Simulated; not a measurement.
## Where C_Li puts its levels in the gap of LiF (Fm-3m)

Wanted: the transition levels of a substitutional impurity in LiF (Fm-3m), from a cell of 54 host atoms with 1 Li taken out and 1 C put in.

Program: an electronic-structure code. Level of theory: place-levels on PBEsol runs: charge-transition levels and formation energies with image-charge correction and potential alignment at the atomic sites; PAW set soft_1. Results are calculated unless marked as measured.

**1. Starting point**

The cell holds 54 atoms: 26 Li, 27 F and 1 C. Its edges and angles: a = 8.499 Å, b = 8.499 Å, c = 8.499 Å, α = 60.0°, β = 60.0°, γ = 60.0°. It derives from LiF (space group Fm-3m). Nearest the centre at fractional (0.667, 0.667, 0.333): C51 at 0.00 Å, F28 at 2.00 Å, F34 at 2.00 Å, F32 at 2.00 Å, F44 at 2.00 Å, F46 at 2.00 Å, F50 at 2.00 Å, Li13 at 2.83 Å.

As a file:

```xyz
54
Lattice="0.0000 6.0099 6.0099 6.0099 0.0000 6.0099 6.0099 6.0099 0.0000" Properties=species:S:1:pos:R:3 pbc="T T T"
Li    0.0000    0.0000    0.0000
F     2.0033    2.0033    2.0033
Li    2.0033    2.0033    0.0000
F     4.0066    4.0066    2.0033
Li    4.0066    4.0066    0.0000
F     6.0099    6.0099    2.0033
Li    2.0033    0.0000    2.0033
F     4.0066    2.0033    4.0066
Li    4.0066    2.0033    2.0033
F     6.0099    4.0066    4.0066
Li    6.0099    4.0066    2.0033
F     8.0132    6.0099    4.0066
Li    4.0066    0.0000    4.0066
F     6.0099    2.0033    6.0099
Li    6.0099    2.0033    4.0066
F     8.0132    4.0066    6.0099
Li    8.0132    4.0066    4.0066
F    10.0165    6.0099    6.0099
Li    0.0000    2.0033    2.0033
F     2.0033    4.0066    4.0066
Li    2.0033    4.0066    2.0033
F     4.0066    6.0099    4.0066
Li    4.0066    6.0099    2.0033
F     6.0099    8.0132    4.0066
Li    2.0033    2.0033    4.0066
F     4.0066    4.0066    6.0099
Li    4.0066    4.0066    4.0066
F     6.0099    6.0099    6.0099
Li    6.0099    6.0099    4.0066
F     8.0132    8.0132    6.0099
Li    4.0066    2.0033    6.0099
F     6.0099    4.0066    8.0132
Li    6.0099    4.0066    6.0099
F     8.0132    6.0099    8.0132
Li    8.0132    6.0099    6.0099
F    10.0165    8.0132    8.0132
Li    0.0000    4.0066    4.0066
F     2.0033    6.0099    6.0099
Li    2.0033    6.0099    4.0066
F     4.0066    8.0132    6.0099
Li    4.0066    8.0132    4.0066
F     6.0099   10.0165    6.0099
Li    2.0033    4.0066    6.0099
F     4.0066    6.0099    8.0132
Li    4.0066    6.0099    6.0099
F     6.0099    8.0132    8.0132
Li    6.0099    8.0132    6.0099
F     8.0132   10.0165    8.0132
Li    4.0066    4.0066    8.0132
F     6.0099    6.0099   10.0165
C     6.0099    6.0099    8.0132
F     8.0132    8.0132   10.0165
Li    8.0132    8.0132    8.0132
F    10.0165   10.0165   10.0165
```

The host's dielectric constants go in as inputs: 2.09 for the electrons alone, 9.46 with the ions, from a response run on this crystal (DFPT, PBEsol) at that run's own cell.

The cell's shortest repeat is 8.5 Å.

**2. What was run first**

Levels follow from differences of total energies between charge states, each relaxed by itself.

Random displacements of about 0.05 Å break the site symmetry at the start, so that the relaxation can reach a distorted minimum if there is one. Forces are taken at one point at (¼, ¼, ¼). The cell holds 1 electron more than the neutral one, with a uniform background that keeps it neutral on the whole.

The sampling was tested on the host first: at the k-points planned (1x1x1 shifted 0.25 0.25 0.25) its energy lies 0.006 eV an atom from the dense-mesh value, under the bound of 0.02 eV set for this test; that bounds the host's error, not the defect's.

One of the inputs; charge, spin and start change from state to state.

Contents of qm1.relax_smeared/input.yaml:

```yaml
crystal:
  lattice:
    - [0.0, 2.00329385, 2.00329385]
    - [2.00329385, 0.0, 2.00329385]
    - [2.00329385, 2.00329385, 0.0]
  atoms:
    - { symbol: Li, position: [0.0, 0.0, 0.0] }
    - { symbol: F, position: [0.5, 0.5, 0.5] }
  supercell: [3, 3, 3]
  defects: [{ substitution: { at: 50, symbol: C } }]
total_charge: -1
basis:
  ecutwfc: 420
  xc_grid: 2
hamiltonian:
  xc: pbesol
  pseudopotentials: { kind: paw, paw: { folder: soft_1 }, xc_functional: pbe }
kpoints:
  mp_grid: { grid: [1, 1, 1], shift: [0.25, 0.25, 0.25] }
scf:
  occupations: { method: fermi_dirac, width: 0.01 }
  max_iter: 60
output:
  forces: true
  charged_corrections: { epsilon: 2.09, static_epsilon: 9.46 }
relax:
  f_tol: 0.02
  max_steps: 80
  random_displacement: { amplitude: 0.05, seed: 1831 }
checkpoint:
  write: "../qm1.relax_smeared.run"
  compress: false
  write_wavefunctions: true
  write_every: 100000
```

Started as:

```bash
$ dft run input.yaml --threads 4 --pin off --max-ram 7536MiB --backend cpu --events-out ev --progress --plain --runs-dir out
```

Defect states can disperse in a cell of this size, so the energy is taken again at a 2×2×2 shifted mesh, on the relaxed structure.

The run of this state that the levels use, under PBEsol:

Contents of qm1.point/input.yaml:

```yaml
crystal:
  checkpoint: "../qm1.relax_smeared.run"
  host: checkpoint
total_charge: -1
basis:
  ecutwfc: 420
  xc_grid: 2
hamiltonian:
  xc: pbesol
  pseudopotentials: { kind: paw, paw: { folder: soft_1 }, xc_functional: pbe }
kpoints:
  mp_grid: { grid: [2, 2, 2], shift: [0.5, 0.5, 0.5] }
scf:
  occupations: { method: fermi_dirac, width: 0.01 }
  max_iter: 60
output:
  forces: true
  eigenvalues: true
  charged_corrections:
    epsilon: 2.09
    static_epsilon: 9.46
    defect_position: [0.666667, 0.666667, 0.333333]
  eigenstates: { localisation: true }
  populations: true
  band_densities: [{ bands: [v1, v1] }, { bands: [c1, c1] }]
  write_density: true
  write_potential: true
  volumetric_format: npy
checkpoint:
  read: "../qm1.relax_smeared.run"
  write: "../qm1.point.run"
  compress: false
  write_wavefunctions: false
  write_every: 100000
```

Relaxations under PBEsol at one point at (¼, ¼, ¼); times on 4 threads of Arm Neoverse V1, shared host:

```
charge  moment (μB)  occupations        outcome  steps  largest displacement against the far atoms (Å)     time
    −1            0        fixed  not converged      -                                               -     14 s
    −1            0  fermi-dirac      converged     15                                            0.77     61 s
     0            1        fixed      converged     27                                            0.60  3.2 min
    +1            0        fixed      converged     12                                            0.44     47 s
    +2            1        fixed      converged     10                                            0.45     97 s
    −1            2        fixed      converged     19                                            1.30  2.1 min
```

Single points under PBEsol at a 2×2×2 shifted mesh; times on 4 threads of Arm Neoverse V1, shared host:

```
charge  moment (μB)  occupations    outcome  time
    −1            0  fermi-dirac  converged  28 s
     0            1  fermi-dirac  converged  55 s
    +1            0  fermi-dirac  converged  28 s
    +2            1  fermi-dirac  converged  52 s
    −1            2  fermi-dirac  converged  57 s
```

Distances (Å) from C51 to the nearest atoms after relaxation with PBEsol:

```
charge  moment (μB)      1.       2.       3.       4.       5.       6.
    −1            0  F 1.58  Li 2.22   F 2.23   F 2.24  Li 2.25  Li 2.48
    −1            2  F 1.46  Li 2.03  Li 2.21  Li 2.22   F 2.35   F 2.61
     0            1  F 1.55   F 1.56   F 2.39   F 2.50  Li 2.51  Li 2.55
    +1            0  F 1.50   F 1.50   F 1.50   F 2.50   F 2.50   F 2.50
    +2            1  F 1.35   F 1.35   F 1.35   F 2.37   F 2.37   F 2.38
```

**3. Placing the levels, PBEsol**

A charged cell interacts with its images and the background, and its potential has another zero than the host's. place-levels removes the first by a point-charge model, screened by the static dielectric constant since the ions have relaxed around the charge, and the second by comparing potentials at atoms far from the defect.

The host is a run of the defect-free crystal in the same cutoffs, grids and k-points, so that basis and sampling errors cancel in part in the differences. The host is run in a cell of 2 atoms on a matching mesh. Its band edges are searched through the zone by a band path, so the gap is smaller than, or equal to, that on the mesh. Chemical potentials are energies per atom of Li (bcc) and C (diamond), run with the same functional and cutoff. Carbon is taken as diamond, which semilocal functionals can put about 0.1 eV an atom over graphite.

Contents of levels.point.yaml:

```yaml
host:
  run: host.point.run
states: [qm1.point.run, q0_M1.point.run, qp1.point.run, qp2_M1.point.run, qm1_M2.point.run]
geometry_from:
  qm1.point.run: qm1.relax_smeared.run
  q0_M1.point.run: q0_M1.relax.run
  qp1.point.run: qp1.relax.run
  qp2_M1.point.run: qp2_M1.relax.run
  qm1_M2.point.run: qm1_M2.relax.run
chemical_potentials:
  Li:
    energy: -202.997011
    dataset: <sha256 of the dataset>
  C:
    energy: -246.668769
    dataset: "<sha256 of the dataset>"
epsilon: 2.09
static_epsilon: 9.46
vertical:
  - { from: qm1.point.run, to: qm1.point_neutral.run }
  - { from: qp1.point.run, to: qp1.point_neutral.run }
  - { from: qp2_M1.point.run, to: qp2_M1.point_neutral.run }
  - { from: qm1_M2.point.run, to: qm1_M2.point_neutral.run }
```

Started as:

```bash
$ dft place-levels levels.point.yaml -- --threads 4 --pin off --max-ram 7536MiB
```

Numbers of over 12 decimals in the logs are rounded to 6 here.

What it wrote:

```text
[... repeated set-up lines and file paths are left out, and long positions are rounded to six places ...]
(+2/+1) 2.257 eV above the valence edge, 6.801 eV under the conduction edge
(+1/0) 4.524 eV above the valence edge, 4.534 eV under the conduction edge
(0/-1) 4.955 eV above the valence edge, 4.103 eV under the conduction edge
formation energy of charge +2: +4.258 eV with the Fermi level at the valence edge
formation energy of charge +1: +6.515 eV with the Fermi level at the valence edge
formation energy of charge 0: +11.038 eV with the Fermi level at the valence edge
formation energy of charge -1: +15.993 eV with the Fermi level at the valence edge
vertical -1 to 0: no energy, since no alignment is typed
  the change from vertical[0].from (qm1.point.run) to vertical[0].to (qm1.point_neutral.run): by its potential at epsilon 2.09 it stands at 0.746 0.586 0.254, with an rms radius of about 1.4 Å (0.8 0.8 0.8 Å across the planes of the cell's vectors); [...]
vertical +1 to 0: no energy, since no alignment is typed
  the change from vertical[1].from (qp1.point.run) to vertical[1].to (qp1.point_neutral.run): by its potential at epsilon 2.09 it stands at 0.741 0.532 0.408, with an rms radius of about 2.4 Å (1.5 1.0 1.5 Å across the planes of the cell's vectors); [...]
vertical +2 to 0: no energy, since no alignment is typed
  the change from vertical[2].from (qp2_M1.point.run) to vertical[2].to (qp2_M1.point_neutral.run): by its potential at epsilon 2.09 it stands at 0.710 0.712 0.242, with an rms radius of about 2.4 Å (1.5 1.5 1.2 Å across the planes of the cell's vectors); [...]
vertical -1 to 0: no energy, since no alignment is typed
  the change from vertical[3].from (qm1_M2.point.run) to vertical[3].to (qm1_M2.point_neutral.run): by its potential at epsilon 2.09 it stands at 0.803 0.573 0.427, with an rms radius of about 1.4 Å (0.8 0.8 0.8 Å across the planes of the cell's vectors); [...]
  edges by pbesol, gap 9.057 eV; the host is sampled to repeats of 17.00 Å
  the defect's cells are sampled to repeats of 17.00 Å, like sampling
  charge +2: -27218.5610 eV with its correction of +1.391 eV, at epsilon 9.46, aligned at sites: +0.1146 eV, mean over 21 atomic sites at or beyond 4.25 Å from the defect at [0.6667, 0.6667, 0.3333], with +0.000000 for the charge's moments and without [...]
  charge +1: -27215.3078 eV with its correction of +0.373 eV, at epsilon 9.46, aligned at sites: +0.0826 eV, mean over 21 atomic sites at or beyond 4.25 Å from the defect at [0.6667, 0.6667, 0.3333], with +0.000000 for the charge's moments and without [...]
  charge 0: +0.000 eV for its dipole among its images, +0.078 omitted
  charge -1: -27203.8362 eV with its correction of +0.225 eV, at epsilon 9.46, aligned at sites: +0.0653 eV, mean over 21 atomic sites at or beyond 4.25 Å from the defect at [0.6667, 0.6667, 0.3333], with -0.000000 for the charge's moments and without [...]
  charge -1: states[0] (qm1.point.run) stands 1.235 eV higher, with a moment of 0.00 μB against 2.00
  of states[3] (qp2_M1.point.run): it parts from the run at its places by a charge that spreads by about 1.5 Å along one vector (1.2 Å or more is wide), by its potential at epsilon 2.09, taken for that of held ions (one typed too small widens it), where the [...]
  of states[2] (qp1.point.run): it parts from the run at its places by a charge that spreads by about 1.5 Å along one vector (1.2 Å or more is wide), by its potential at epsilon 2.09, taken for that of held ions (one typed too small widens it), where the cell [...]
  of states[1] (q0_M1.point.run): its alignment with the host at atomic sites is doubtful: the cell is too small to show whether the defect's potential has decayed: take a larger one; [...]
  of states[4] (qm1_M2.point.run): its alignment with the host at atomic sites is doubtful: the cell is too small to show whether the defect's potential has decayed: take a larger one; [...]
  of states[0] (qm1.point.run): its alignment with the host at atomic sites is doubtful: the cell is too small to show whether the defect's potential has decayed: take a larger one; [...]
  of vertical[1].from (qp1.point.run): it parts from the run at its places by a charge that spreads by about 1.5 Å along one vector (1.2 Å or more is wide), by its potential at epsilon 2.09, taken for that of held ions (one typed too small widens it), where [...]
  of vertical[2].from (qp2_M1.point.run): it parts from the run at its places by a charge that spreads by about 1.5 Å along one vector (1.2 Å or more is wide), by its potential at epsilon 2.09, taken for that of held ions (one typed too small widens it), [...]
  of vertical[2].to (qp2_M1.point_neutral.run): it set out from the moments of a save, which an earlier run chose (saved_moments_taken); [...]
  of vertical[3].to (qm1_M2.point_neutral.run): it set out from the moments of a save, which an earlier run chose (saved_moments_taken)
```

The job ended after 0.61 s (4 threads of Arm Neoverse V1, shared host).

Levels between the charges placed, in eV above the valence top:

```
        gap (eV)  (+2/+1)  (+1/0)  (0/−1)
PBEsol      9.06     2.26    4.52    4.95
```

Corrections by state:

```
charge  moment (μB)  image terms and alignment (eV)  band filling (eV)  ε used  over the lowest of its charge, as the program ranks them, band filling apart (eV)
    +2          1.0                           1.391                  -    9.46                                                                              0.000
    +1          0.0                           0.373                  -    9.46                                                                              0.000
     0          1.0                           0.000                  -       -                                                                              0.000
    −1          2.0                           0.225                  -    9.46                                                                              0.000
    −1          0.0                           0.205                  -    9.46                                                                              1.235
```

The charged structures listed were also run neutral, and place-levels reads from each pair, by the potential or the spins, how wide the charge is by which they differ; that can be the carrier of either run.

```
charge  rms radius (Å)  spread where it is widest against the cell (Å)  wide from (Å)  reading
    +2             2.4                                            1.46           1.20     wide
    +1             2.4                                            1.52           1.20     wide
    −1             1.4                                            0.80           1.20   narrow
```

The neutral runs of these pairs need not share the spin of the lowest neutral state, and very wide values only mean spread over the cell.

From the program's caveats on the states, each cut to its opening words:

- charge +2 (1 μB), +1: it parts from the run at its places by a charge that spreads by about 1.5 Å along one vector (1.2 Å or more is wide), by its potential at epsilon 2.09, taken [...]
- charge +2 (1 μB), +1, 0 (1 μB), −1 (2 μB), −1: its alignment with the host at atomic sites is doubtful: the cell is too small to show whether the defect's potential has decayed: take a larger one
- charge 0 (1 μB): the far atoms show a dipole or second moment of the defect's charge, for which the correction takes or leaves out 0.078 eV: further moments aren't read, and [...]
- charge −1 (2 μB): the far atoms show a dipole or second moment of the defect's charge, for which the correction takes or leaves out 0.628 eV: further moments aren't read, and [...]
- charge −1: the far atoms show a dipole or second moment of the defect's charge, for which the correction takes or leaves out 0.351 eV: further moments aren't read, and [...]

The host's formation energy from the elements is -2.957 eV per atom; it sets how far the chemical potentials can move.

Limit set by the element alone; other compounds of these elements are not counted. Chemical potentials from the elements' reference states: F 0.00 eV, Li -5.91 eV, C 0.00 eV. Formation energy by charge state (F-rich; gap 9.06 eV):

```
charge  at valence top (eV)  at conduction bottom (eV)  correction included (eV)
    +2                -1.66                      16.46                      1.39
    +1                 0.60                       9.66                      0.37
     0                 5.12                       5.12                      0.00
    −1                10.08                       1.02                      0.22
```

```
Fermi level (eV)  lowest formation energy (eV)
            0.00                         -1.66
            0.82                         -0.01
            1.65                          1.64
            2.47                          3.07
            3.29                          3.89
            4.11                          4.71
            4.94                          5.12
            5.77                          4.31
            6.59                          3.49
            7.41                          2.67
            8.23                          1.84
            9.06                          1.02
```

Limit set by the element alone; other compounds of these elements are not counted. Chemical potentials from the elements' reference states: Li 0.00 eV, F -5.91 eV, C 0.00 eV. Formation energies (Li-rich), with the Fermi level at the valence top and at the conduction bottom (gap 9.06 eV):

```
charge  at valence top (eV)  at conduction bottom (eV)  correction included (eV)
    +2                 4.26                      22.37                      1.39
    +1                 6.51                      15.57                      0.37
     0                11.04                      11.04                      0.00
    −1                15.99                       6.94                      0.22
```

```tsv
Fermi level (eV)	lowest formation energy (eV)
0.00	4.26
0.82	5.90
1.65	7.55
2.47	8.98
3.29	9.81
4.11	10.63
4.94	11.04
5.77	10.23
6.59	9.40
7.41	8.58
8.23	7.76
9.06	6.94
```

**4. Summary of results**

```json
{
 "gap of the host": "9.06 eV (PBEsol)",
 "level (plus 2/plus 1)": "2.26 eV above the valence top",
 "level (plus 1/0)": "4.52 eV above the valence top",
 "level (0/minus 1)": "4.95 eV above the valence top",
 "lowest of the charges placed, just above the valence top (0.02 eV)": "+2",
 "lowest of the charges placed, just below the conduction bottom (0.02 eV)": "−1",
 "lowest formation energy at mid-gap of the charges run, F-rich": "5.12 eV",
 "lowest formation energy at mid-gap of the charges run, Li-rich": "11.04 eV"
}
```

What this shows: Of the charges placed (−1, 0, +1 and +2), the lowest changes at 2.26 eV (+2/+1), 4.52 eV (+1/0) and 4.95 eV (0/−1) above the valence top, in a gap of 9.06 eV. Charges above +2 and below −1 were not placed, so these runs say nothing of levels that involve them. States placed: +2 at 1 μB; +1 at 0 μB; 0 at 1 μB; −1 at 2 μB and 0 μB. Other spin states or structures, where not listed, weren't placed. At charge −1 the atom put in ends up to 1.3 Å from its starting place, so the name tells the start alone and the levels can join different sites. C is taken at its element; compounds, which aren't counted here, bound the chemical potentials and would shift these formation energies. The program doubts the alignment of potentials for at least one state, a sign that the cell is small. Keep in mind: the images are only 8.5 Å apart; PBEsol makes the gap too small and tends to spread out bound carriers; where a gas molecule sets a chemical potential or the host's formation energy, its binding is uncorrected.

[Logs are printed without paths, hosts, clocks, repeated set-up lines and the standing remarks that a program may print on its own settings, such as how far it seeks lower states.]

[Hosts, paths, dates, database ids (printed as entryN), source tags and the programs' standing remarks are cut or masked in the printed files.]

[Where a table of states has a column of steps, it counts the stored structures, which are thinned; the runs took as many ionic steps or more.]

[A defect's name tells the site on which it was built; relaxed atoms can leave that site.]

[For some hosts the program warned that the k-mesh of the response run may be too coarse for force constants and the static dielectric constant; such warnings are not shown here.]
